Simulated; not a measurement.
## ZnS (F-43m): Ge_Zn, q = +2

Wanted: the geometry of Ge_Zn at charge +2 in ZnS (F-43m), and the states that it brings. We take a cell of 54 host atoms with 1 Zn taken out and 1 Ge put in.

Main program and level: unnamed code; plane-wave PAW DFT, r2SCAN; relaxation and single points of a defect supercell at fixed charge in a uniform background.

## 1. The starting structure

The cell holds 54 atoms: 26 Zn, 27 S and 1 Ge. Its edges and angles: a = 11.435 Å, b = 11.435 Å, c = 11.435 Å, α = 60.0°, β = 60.0°, γ = 60.0°. It derives from ZnS (space group F-43m). Nearest the centre at fractional (0.667, 0.333, 0.667): Ge47 at 0.00 Å, S22 at 2.33 Å, S40 at 2.33 Å, S24 at 2.33 Å, S28 at 2.33 Å, Zn11 at 3.81 Å, Zn51 at 3.81 Å, Zn43 at 3.81 Å. The cell carries charge +2.

Structure file:

```xyz
54
Lattice="0.0000 8.0855 8.0855 8.0855 0.0000 8.0855 8.0855 8.0855 0.0000" Properties=species:S:1:pos:R:3 pbc="T T T"
Zn    0.0000    0.0000    0.0000
S     4.0427    4.0427    4.0427
Zn    2.6952    2.6952    0.0000
S     6.7379    6.7379    4.0427
Zn    5.3903    5.3903    0.0000
S     9.4331    9.4331    4.0427
Zn    2.6952    0.0000    2.6952
S     6.7379    4.0427    6.7379
Zn    5.3903    2.6952    2.6952
S     9.4331    6.7379    6.7379
Zn    8.0855    5.3903    2.6952
S    12.1282    9.4331    6.7379
Zn    5.3903    0.0000    5.3903
S     9.4331    4.0427    9.4331
Zn    8.0855    2.6952    5.3903
S    12.1282    6.7379    9.4331
Zn   10.7806    5.3903    5.3903
S    14.8234    9.4331    9.4331
Zn    0.0000    2.6952    2.6952
S     4.0427    6.7379    6.7379
Zn    2.6952    5.3903    2.6952
S     6.7379    9.4331    6.7379
Zn    5.3903    8.0855    2.6952
S     9.4331   12.1282    6.7379
Zn    2.6952    2.6952    5.3903
S     6.7379    6.7379    9.4331
Zn    5.3903    5.3903    5.3903
S     9.4331    9.4331    9.4331
Zn    8.0855    8.0855    5.3903
S    12.1282   12.1282    9.4331
Zn    5.3903    2.6952    8.0855
S     9.4331    6.7379   12.1282
Zn    8.0855    5.3903    8.0855
S    12.1282    9.4331   12.1282
Zn   10.7806    8.0855    8.0855
S    14.8234   12.1282   12.1282
Zn    0.0000    5.3903    5.3903
S     4.0427    9.4331    9.4331
Zn    2.6952    8.0855    5.3903
S     6.7379   12.1282    9.4331
Zn    5.3903   10.7806    5.3903
S     9.4331   14.8234    9.4331
Zn    2.6952    5.3903    8.0855
S     6.7379    9.4331   12.1282
Zn    5.3903    8.0855    8.0855
S     9.4331   12.1282   12.1282
Ge    8.0855   10.7806    8.0855
S    12.1282   14.8234   12.1282
Zn    5.3903    5.3903   10.7806
S     9.4331    9.4331   14.8234
Zn    8.0855    8.0855   10.7806
S    12.1282   12.1282   14.8234
Zn   10.7806   10.7806   10.7806
S    14.8234   14.8234   14.8234
```

Screening for the image-charge correction: ε∞ = 6.09, ε0 = 9.21, computed on the host (DFPT, PBEsol, on the r2SCAN cell), and a cell off the functional's own equilibrium shifts the ionic part.

The cell's shortest repeat is 11.4 Å.

## 2. Relaxation, r2SCAN

Random displacements of about 0.05 Å break the site symmetry at the start, so that the relaxation can reach a distorted minimum if there is one. Forces are taken at one point at (¼, ¼, ¼). The cell holds 2 electrons fewer than the neutral one, with a uniform background that keeps it neutral on the whole.

File qp2.relax/input.yaml:

```yaml
crystal:
  lattice:
    - [0.0, 2.69516123, 2.69516123]
    - [2.69516123, 0.0, 2.69516123]
    - [2.69516123, 2.69516123, 0.0]
  atoms:
    - { symbol: Zn, position: [0.0, 0.0, 0.0] }
    - { symbol: S, position: [0.75, 0.75, 0.75] }
  supercell: [3, 3, 3]
  defects: [{ substitution: { at: 46, symbol: Ge } }]
total_charge: 2
basis:
  ecutwfc: 500
  xc_grid: 2
hamiltonian:
  xc: r2scan
  pseudopotentials: { kind: paw, paw: { folder: soft_1 } }
kpoints:
  mp_grid: { grid: [1, 1, 1], shift: [0.25, 0.25, 0.25] }
scf:
  occupations: { method: fixed }
  max_iter: 100
output:
  forces: true
  charged_corrections: { epsilon: 6.09, static_epsilon: 9.21 }
relax:
  f_tol: 0.02
  max_steps: 80
  random_displacement: { amplitude: 0.05, seed: 1449 }
checkpoint:
  write: "../qp2.relax.run"
  compress: false
  write_wavefunctions: true
  write_every: 100000
```

On the command line:

```console
$ dft run input.yaml --threads 4 --pin off --max-ram 15073MiB --backend cpu --events-out ev --progress --plain --runs-dir out
```

Numbers of over 12 decimals in the logs are rounded to 6 here.

What it wrote:

```text
[... repeated set-up lines and file paths are left out, and long positions are rounded to six places ...]
Engine: dft, aarch64-unknown-linux-gnu
Pseudopotentials: kind: paw
Pseudopotential: Zn, paw, valence charge 12, recommended cutoff 500 eV (meta_gga), soft_1/Zn.paw
Pseudopotential: S, paw, valence charge 6, recommended cutoff 500 eV (meta_gga), soft_1/S.paw
Pseudopotential: Ge, paw, valence charge 14, recommended cutoff 500 eV (meta_gga), soft_1/Ge.paw
Functional definition: r2SCAN
  parameter k0 = 0.174
  parameter k1 = 0.065
  parameter a1 = 4.9479
  exchange = r2scan_x(k0 = k0, k1 = k1, a1 = a1)
  correlation = r2scan_c
Crystal: 54 atoms, lattice volume = 1057.178 Å³
Basis set: ecut = 500 eV, 26813 PW (Γ), exchange–correlation on 180×180×180 points (8 copies of the dense FFT grid, shifted against one another)
Bands: 297, of which v1, the nominal top of the filled ones, is band 243 counted from 1 (242 counted from 0)
Symmetry: 1 space group operations
k-points: 1
Non-local potential: Zn, projectors of the file, l = 0: 2, l = 1: 2, l = 2: 3, l = 3: 1
Non-local potential: S, projectors of the file, l = 0: 2, l = 1: 2, l = 2: 1
Non-local potential: Ge, projectors of the file, l = 0: 2, l = 1: 2, l = 2: 3, l = 3: 1
PAW form: soft (Blöchl's): semilocal exchange-correlation on the pseudo side does not see the compensation charge
PAW frozen core: Zn, regenerated for the run's functional (the file was generated under x = pbe(κ = 0.804, μ = 0.219515), c = pbe(β = 0.066725))
PAW frozen core: S, regenerated for the run's functional (the file was generated under x = pbe(κ = 0.804, μ = 0.219515), c = pbe(β = 0.066725))
PAW frozen core: Ge, regenerated for the run's functional (the file was generated under x = pbe(κ = 0.804, μ = 0.219515), c = pbe(β = 0.066725))
PAW one-centre angular grid: Zn, 590 points (default); XC on 160 Gauss nodes
PAW one-centre angular grid: S, 302 points (default); XC on 160 Gauss nodes
PAW one-centre angular grid: Ge, 590 points (default); XC on 160 Gauss nodes
Initial density: superposition of atomic densities (chi_scale 0.1, normalization cell, long waves kept (reshape's long-wave potential 0.12 eV rms))
Initial wavefunctions: pseudopotential atomic-orbital guess
Functional: x = r2scan, c = r2scan; τ floored in thin density (d = 2e-4 eV/Å³)
SCF iter   1: F=—  HF=-115295.165552 eV  |F-HF|=—  |Δ(HF+E_count)|=         —  Δρ=7.07e-2  dr2=3.42e1  dr2_τ=4.00e-1  ethr=3.10e-3  ⟨swp⟩=5.0  Hψ=1080  notcnv=0  defer=49
preconditioner: auto → Resta (q_TF=auto, 2.397 Å⁻¹)  ε∞=5.1  [insulator: Δε(μ)=2.509 eV  Ē_g=12.504 eV  n_scr=258 (ndim 8)  ℏωp=25.2 eV  f_vac=0.000  ε∞_Penn≈5.1]
SCF iter   2: F=—  HF=-115288.412844 eV  |F-HF|=—  |Δ(HF+E_count)|=    6.75e0  Δρ=1.96e-2  dr2=4.96e0  dr2_τ=7.05e-2  ethr=3.10e-3  ⟨swp⟩=3.0  Hψ=540  notcnv=0  defer=52
SCF iter   3: F=—  HF=-115287.910647 eV  |F-HF|=—  |Δ(HF+E_count)|=   5.02e-1  Δρ=1.44e-2  dr2=2.03e0  dr2_τ=1.71e-2  ethr=1.02e-3  ⟨swp⟩=3.0  Hψ=541  notcnv=0  defer=51
SCF iter   4: F=—  HF=-115287.794585 eV  |F-HF|=—  |Δ(HF+E_count)|=   1.16e-1  Δρ=5.60e-3  dr2=2.30e-1  dr2_τ=2.15e-3  ethr=4.18e-4  ⟨swp⟩=3.0  Hψ=464  notcnv=0  defer=51
SCF iter   5: F=—  HF=-115287.837727 eV  |F-HF|=—  |Δ(HF+E_count)|=   4.31e-2  Δρ=1.82e-3  dr2=2.13e-2  dr2_τ=4.34e-4  ethr=4.73e-5  ⟨swp⟩=3.0  Hψ=566  notcnv=0  defer=52
SCF iter   6: F=—  HF=-115287.836582 eV  |F-HF|=—  |Δ(HF+E_count)|=   1.14e-3  Δρ=8.20e-4  dr2=4.43e-3  dr2_τ=3.87e-5  ethr=4.38e-6  ⟨swp⟩=2.0  Hψ=493  notcnv=0  defer=52
SCF iter   7: F=—  HF=-115287.837578 eV  |F-HF|=—  |Δ(HF+E_count)|=   9.96e-4  Δρ=3.83e-4  dr2=1.08e-3  dr2_τ=1.42e-5  ethr=9.11e-7  ⟨swp⟩=2.0  Hψ=493  notcnv=0  defer=52
SCF iter   8: F=—  HF=-115287.837562 eV  |F-HF|=—  |Δ(HF+E_count)|=   1.56e-5  Δρ=9.59e-5  dr2=8.04e-5  dr2_τ=1.17e-6  ethr=2.22e-7  ⟨swp⟩=2.0  Hψ=491  notcnv=0  defer=52
SCF iter   9: F=—  HF=-115287.837548 eV  |F-HF|=—  |Δ(HF+E_count)|=   1.36e-5  Δρ=3.87e-5  dr2=1.20e-5  dr2_τ=1.83e-7  ethr=1.65e-8  ⟨swp⟩=2.0  Hψ=470  notcnv=0  defer=52
SCF iter  10: F=-115287.837558 eV  HF=-115287.837558 eV  |F-HF|=3.43e-7  |Δ(HF+E_count)|=   1.00e-5  Δρ=8.99e-6  dr2=1.21e-6  dr2_τ=2.98e-8  ethr=2.06e-9  ⟨swp⟩=5.0  Hψ=1179  notcnv=0
SCF 1 converged in 10 iterations: F = -115287.837558 eV  dr2 = 1.21e-6
  greatest PAW one-centre occupation: 0.998 electrons in one spin orbital (limit 2), on the Ge atom at site 46 (counted from 0), in its partial waves of l = 2
relax step   1: F+E_penalty+E_count = -115287.83755813 eV  Δ(F+E_penalty+E_count) = +0.000e0 eV  max|allowed force component| = 1.206e0 eV/Å  Δτ_max = 0.0000 Å  (10 SCF iters, dr2 threshold 1.00e-5 eV, accepted)
[... the SCF cycles and remarks between the steps are left out from here to the last step ...]
relax step   2: F+E_penalty+E_count = -115288.88464819 eV  Δ(F+E_penalty+E_count) = -1.047e0 eV  max|allowed force component| = 5.934e-1 eV/Å  Δτ_max = 0.0724 Å  (6 SCF iters, dr2 threshold 9.10e-5 eV, accepted)
relax step   3: F+E_penalty+E_count = -115289.29227172 eV  Δ(F+E_penalty+E_count) = -4.076e-1 eV  max|allowed force component| = 1.410e-1 eV/Å  Δτ_max = 0.1101 Å  (7 SCF iters, dr2 threshold 2.20e-5 eV, accepted)
relax step   4: F+E_penalty+E_count = -115289.31829278 eV  Δ(F+E_penalty+E_count) = -2.602e-2 eV  max|allowed force component| = 4.202e-2 eV/Å  Δτ_max = 0.0343 Å  (7 SCF iters, dr2 threshold 1.24e-6 eV, accepted)
relax step   5: F+E_penalty+E_count = -115289.31373885 eV  Δ(F+E_penalty+E_count) = +4.554e-3 eV  max|allowed force component| = 9.794e-2 eV/Å  Δτ_max = 0.0210 Å  (7 SCF iters, rejected (line search))
SCF iter   1: F=—  HF=-115289.309588 eV  |F-HF|=—  |Δ(HF+E_count)|=         —  Δρ=8.32e-4  dr2=4.04e-3  dr2_τ=1.26e-2  ethr=9.79e-6  ⟨swp⟩=6.0  Hψ=718  notcnv=0  defer=52
SCF iter   2: F=—  HF=-115289.318833 eV  |F-HF|=—  |Δ(HF+E_count)|=   9.25e-3  Δρ=4.35e-4  dr2=8.80e-4  dr2_τ=2.14e-5  ethr=8.31e-7  ⟨swp⟩=3.0  Hψ=565  notcnv=0  defer=52
SCF iter   3: F=—  HF=-115289.318934 eV  |F-HF|=—  |Δ(HF+E_count)|=   1.01e-4  Δρ=1.09e-4  dr2=7.58e-5  dr2_τ=2.94e-6  ethr=1.81e-7  ⟨swp⟩=2.0  Hψ=470  notcnv=0  defer=52
SCF iter   4: F=—  HF=-115289.319607 eV  |F-HF|=—  |Δ(HF+E_count)|=   6.73e-4  Δρ=5.23e-5  dr2=1.70e-5  dr2_τ=2.27e-7  ethr=1.56e-8  ⟨swp⟩=2.0  Hψ=491  notcnv=0  defer=49
SCF iter   5: F=—  HF=-115289.319601 eV  |F-HF|=—  |Δ(HF+E_count)|=   5.84e-6  Δρ=1.67e-5  dr2=2.58e-6  dr2_τ=4.23e-8  ethr=3.49e-9  ⟨swp⟩=2.0  Hψ=459  notcnv=0  defer=49
SCF iter   6: F=—  HF=-115289.319603 eV  |F-HF|=—  |Δ(HF+E_count)|=   1.22e-6  Δρ=3.43e-6  dr2=1.49e-7  dr2_τ=5.03e-9  ethr=5.31e-10  ⟨swp⟩=2.0  Hψ=491  notcnv=0  defer=49
SCF iter   7: F=-115289.319603 eV  HF=-115289.319603 eV  |F-HF|=9.11e-9  |Δ(HF+E_count)|=   7.87e-8  Δρ=1.25e-6  dr2=1.60e-8  dr2_τ=5.48e-10  ethr=2.06e-11  ⟨swp⟩=4.0  Hψ=1025  notcnv=0
SCF 6 converged in 7 iterations: F = -115289.319603 eV  dr2 = 1.60e-8
relax step   6: F+E_penalty+E_count = -115289.31960278 eV  Δ(F+E_penalty+E_count) = -1.310e-3 eV  max|allowed force component| = 4.987e-3 eV/Å  Δτ_max = 0.0054 Å  (7 SCF iters, accepted)
NSCF: frozen V_eff on 1 k-points
the band table was solved once a step of the walk had ended and its energy, with any forces and stress, was formed, with the checks that follow a solve (1318 applications of the Hamiltonian). They found nothing against the state; [...]
iter 1 solved again at ethr=3.30e-12 eV; its pass at ethr=3.10e-3 eV (dr2=1.61e-8 eV) is discarded
SCF iter   1: F=—  HF=-115289.319603 eV  |F-HF|=—  |Δ(HF+E_count)|=         —  Δρ=1.25e-6  dr2=1.61e-8  dr2_τ=5.48e-10  ethr=3.30e-12  ⟨swp⟩=3.0  Hψ=1064  notcnv=0
SCF iter   2: F=-115289.319603 eV  HF=-115289.319603 eV  |F-HF|=1.05e-9  |Δ(HF+E_count)|=   1.37e-9  Δρ=6.44e-7  dr2=5.66e-9  dr2_τ=7.62e-11  ethr=3.30e-12  ⟨swp⟩=4.0  Hψ=788  notcnv=0
SCF 7 converged in 2 iterations: F = -115289.319603 eV  dr2 = 5.66e-9
NSCF: frozen V_eff on 1 k-points
the band table was solved once a step of the walk had ended and its energy, with any forces and stress, was formed, with the checks that follow a solve (934 applications of the Hamiltonian). They found nothing against the state; [...]
SCF converged after 2 iterations
Free energy (F): -115289.319603 eV
Harris-Foulkes:  -115289.319603 eV  (|F-HF|=1.05e-9)
Internal energy: -115289.319603 eV  (E = F + TS)
E sigma→0 (E₀):  -115289.319603 eV
Fermi energy:    5.615490 eV
--- Per-component energies (eV) ---
  E_band       = -212.813337
  E_kinetic    = 6728.903058
  E_local      = -61506.266313  (includes V_loc(G=0)·N_el)
  E_nonlocal   = 22628.223012
  E_hartree    = 23728.993608
  E_xc         = -4134.143945
  E_vxc        = -3783.415041  (∫ρ·V_xc dr)
  E_paw        = -68511.442204  (= ΣΔE_a)
  E_vpaw       = -11921.602778  (= ΣTr[D̂ρ^β])
  E_aug_tail   = 0.001842  (compensation charges beyond the density's cutoff)
  E_vtau       = 183.358739  (kinetic-family band-sum trace: ∫τ·v_τ [+ j·A + Jᵃ·Aᵃ] dr)
  E_ewald      = -34214.791160
  E_core_change = -8.797500  (= ΣΔE_core)
  E_smearing   = -0.000000  (= −TS)
  E_closure    = -0.000000  (closes the sum)
  E_deformation_potential = 23.991508  (in the stress; not in F)
  Σ components = -115289.319603   (vs F -115289.319603, Δ=0.00e0)
--- Forces (eV/Å), atoms counted from 1 ---
  atom   1  Zn     0.00053903    -0.00023998     0.00130691
  atom   2  S      0.00091940     0.00251641    -0.00078713
  [... 8 atoms left out ...]
  atom  11  Zn    -0.00029803     0.00060055     0.00101559
  [... 10 atoms left out ...]
  atom  22  S      0.00358368     0.00043935     0.00020250
  [... 1 atom left out ...]
  atom  24  S     -0.00050996    -0.00046209     0.00500408
  atom  25  Zn     0.00385523    -0.00027326    -0.00119800
  [... 2 atoms left out ...]
  atom  28  S      0.00264574     0.00142777    -0.00106123
  [... 6 atoms left out ...]
  atom  35  Zn    -0.00066015     0.00109501     0.00349867
  [... 4 atoms left out ...]
  atom  40  S      0.00433493     0.00088960     0.00054987
  [... 2 atoms left out ...]
  atom  43  Zn     0.00139062    -0.00011286     0.00092155
  [... 3 atoms left out ...]
  atom  47  Ge    -0.00362327     0.00111114    -0.00234286
  [... 5 atoms left out ...]
  atom  53  Zn     0.00185087    -0.00040805     0.00142812
  [... 1 atom left out ...]
  max |Σ_I F_I| component: 7.33e-4 eV/Å
--- Charged-cell corrections in eV (Makov–Payne, q = +2.000 e, ε = 9.210) ---
  F (periodic)     = -115289.319603  (uncorrected; the corrections below are reported, never added to it)
  E_corr1          = +0.886569  (monopole, q²α_M/2εL)
  F Makov-Payne    = -115288.433034  (F + E_corr1; no measured alignment; for a localised charge, not one spread in a band: unchecked)
  no potential alignment in this run, which stands beside a crystal: run the host's input off dft write-host-input, and read the two finished runs by dft place-levels (neither reads a slab, a wire or a sheet, whose cell leaves a vacuum)
--- Band table (eV) ---
  k-point 0: bands = ["-20.4354", "-20.4324", "-20.4323", "-20.3813", [... 289 left out ...] "12.7808", "12.9055", "12.9167", "12.9168"]
--- Relaxed structure (6 steps of the walk, 5 accepted, 0 SCFs on fresh bases) ---
  F+E_penalty+E_count = -115289.31960278 eV   max|allowed force component| = 4.987e-3 eV/Å
  atoms:
    - { symbol: Zn, position: [0.001556, -0.001195, 0.001497] }
    - { symbol: S, position: [0.250519, 0.250055, 0.250349] }
    [... 8 atoms left out ...]
    - { symbol: Zn, position: [0.000882, 0.337918, 0.670907] }
    [... 10 atoms left out ...]
    - { symbol: S, position: [0.586272, 0.253206, 0.586190] }
    [... 1 atom left out ...]
    - { symbol: S, position: [0.586766, 0.253657, 0.907901] }
    - { symbol: Zn, position: [0.322780, 0.338210, 0.001135] }
    [... 2 atoms left out ...]
    - { symbol: S, position: [0.586717, 0.574925, 0.586668] }
    [... 6 atoms left out ...]
    - { symbol: Zn, position: [0.322492, 0.668320, 0.671247] }
    [... 4 atoms left out ...]
    - { symbol: S, position: [0.907953, 0.253710, 0.586655] }
    [... 2 atoms left out ...]
    - { symbol: Zn, position: [0.670987, 0.337894, 0.000820] }
    [... 3 atoms left out ...]
    - { symbol: Ge, position: [0.666610, 0.333619, 0.666553] }
    [... 5 atoms left out ...]
    - { symbol: Zn, position: [0.670962, 0.667802, 0.670883] }
    [... 1 atom left out ...]
```

Run time: 2.7 min. Hardware: 4 threads of Arm Neoverse V2, shared host; peak memory 2.9 GiB; 10 min of CPU time.

Relaxation path:

| step | energy less that of the first step (eV) | largest force component (eV/Å) |
| --- | --- | --- |
| 1 | 0.0000 | 1.2063 |
| 2 | -1.0471 | 0.5934 |
| 3 | -1.4547 | 0.1410 |
| 4 | -1.4807 | 0.0420 |
| 5 | -1.4762 | 0.0979 |
| 6 | -1.4820 | 0.0050 |

Relaxation step 5 was tried and not accepted.

The atoms that moved most (Å, from the sites as typed, ahead of the random displacement, the mean shift of all atoms taken out):

| atom | dx | dy | dz | length |
| --- | --- | --- | --- | --- |
| Zn35 | 0.048 | -0.050 | -0.077 | 0.104 |
| Zn37 | -0.077 | 0.048 | -0.050 | 0.103 |
| Zn9 | -0.050 | -0.076 | 0.047 | 0.103 |
| Zn5 | -0.049 | 0.047 | -0.076 | 0.102 |
| Zn51 | -0.076 | -0.049 | 0.047 | 0.102 |
| Zn29 | 0.068 | -0.054 | -0.054 | 0.102 |
| Zn41 | -0.053 | 0.068 | -0.053 | 0.101 |
| Zn25 | 0.046 | -0.076 | -0.049 | 0.101 |

The largest force component ends at 0.0050 eV/Å, within the tolerance of 0.02 eV/Å. The energy fell by 1.48 eV, counted from the randomly displaced start.

Neighbours of Ge47 at the end:

| atom | distance (Å) |
| --- | --- |
| S22 | 2.251 |
| S28 | 2.253 |
| S40 | 2.253 |
| S24 | 2.253 |
| Zn53 | 3.872 |
| Zn43 | 3.872 |
| Zn11 | 3.872 |
| Zn25 | 3.879 |
| Zn51 | 3.880 |
| Zn5 | 3.881 |
| Zn9 | 3.881 |
| Zn37 | 3.882 |
| Zn35 | 3.882 |
| Zn45 | 3.886 |
| Zn29 | 3.886 |
| Zn41 | 3.887 |

(Continued in part 2 of 2.)

[Logs are printed without paths, hosts, clocks, repeated set-up lines and the standing remarks that a program may print on its own settings, such as how far it seeks lower states.]

[Hosts, paths, dates, database ids (printed as entryN), source tags and the programs' standing remarks are cut or masked in the printed files.]

[A defect's name tells the site on which it was built; relaxed atoms can leave that site.]

[For some hosts the program warned that the k-mesh of the response run may be too coarse for force constants and the static dielectric constant; such warnings are not shown here.]
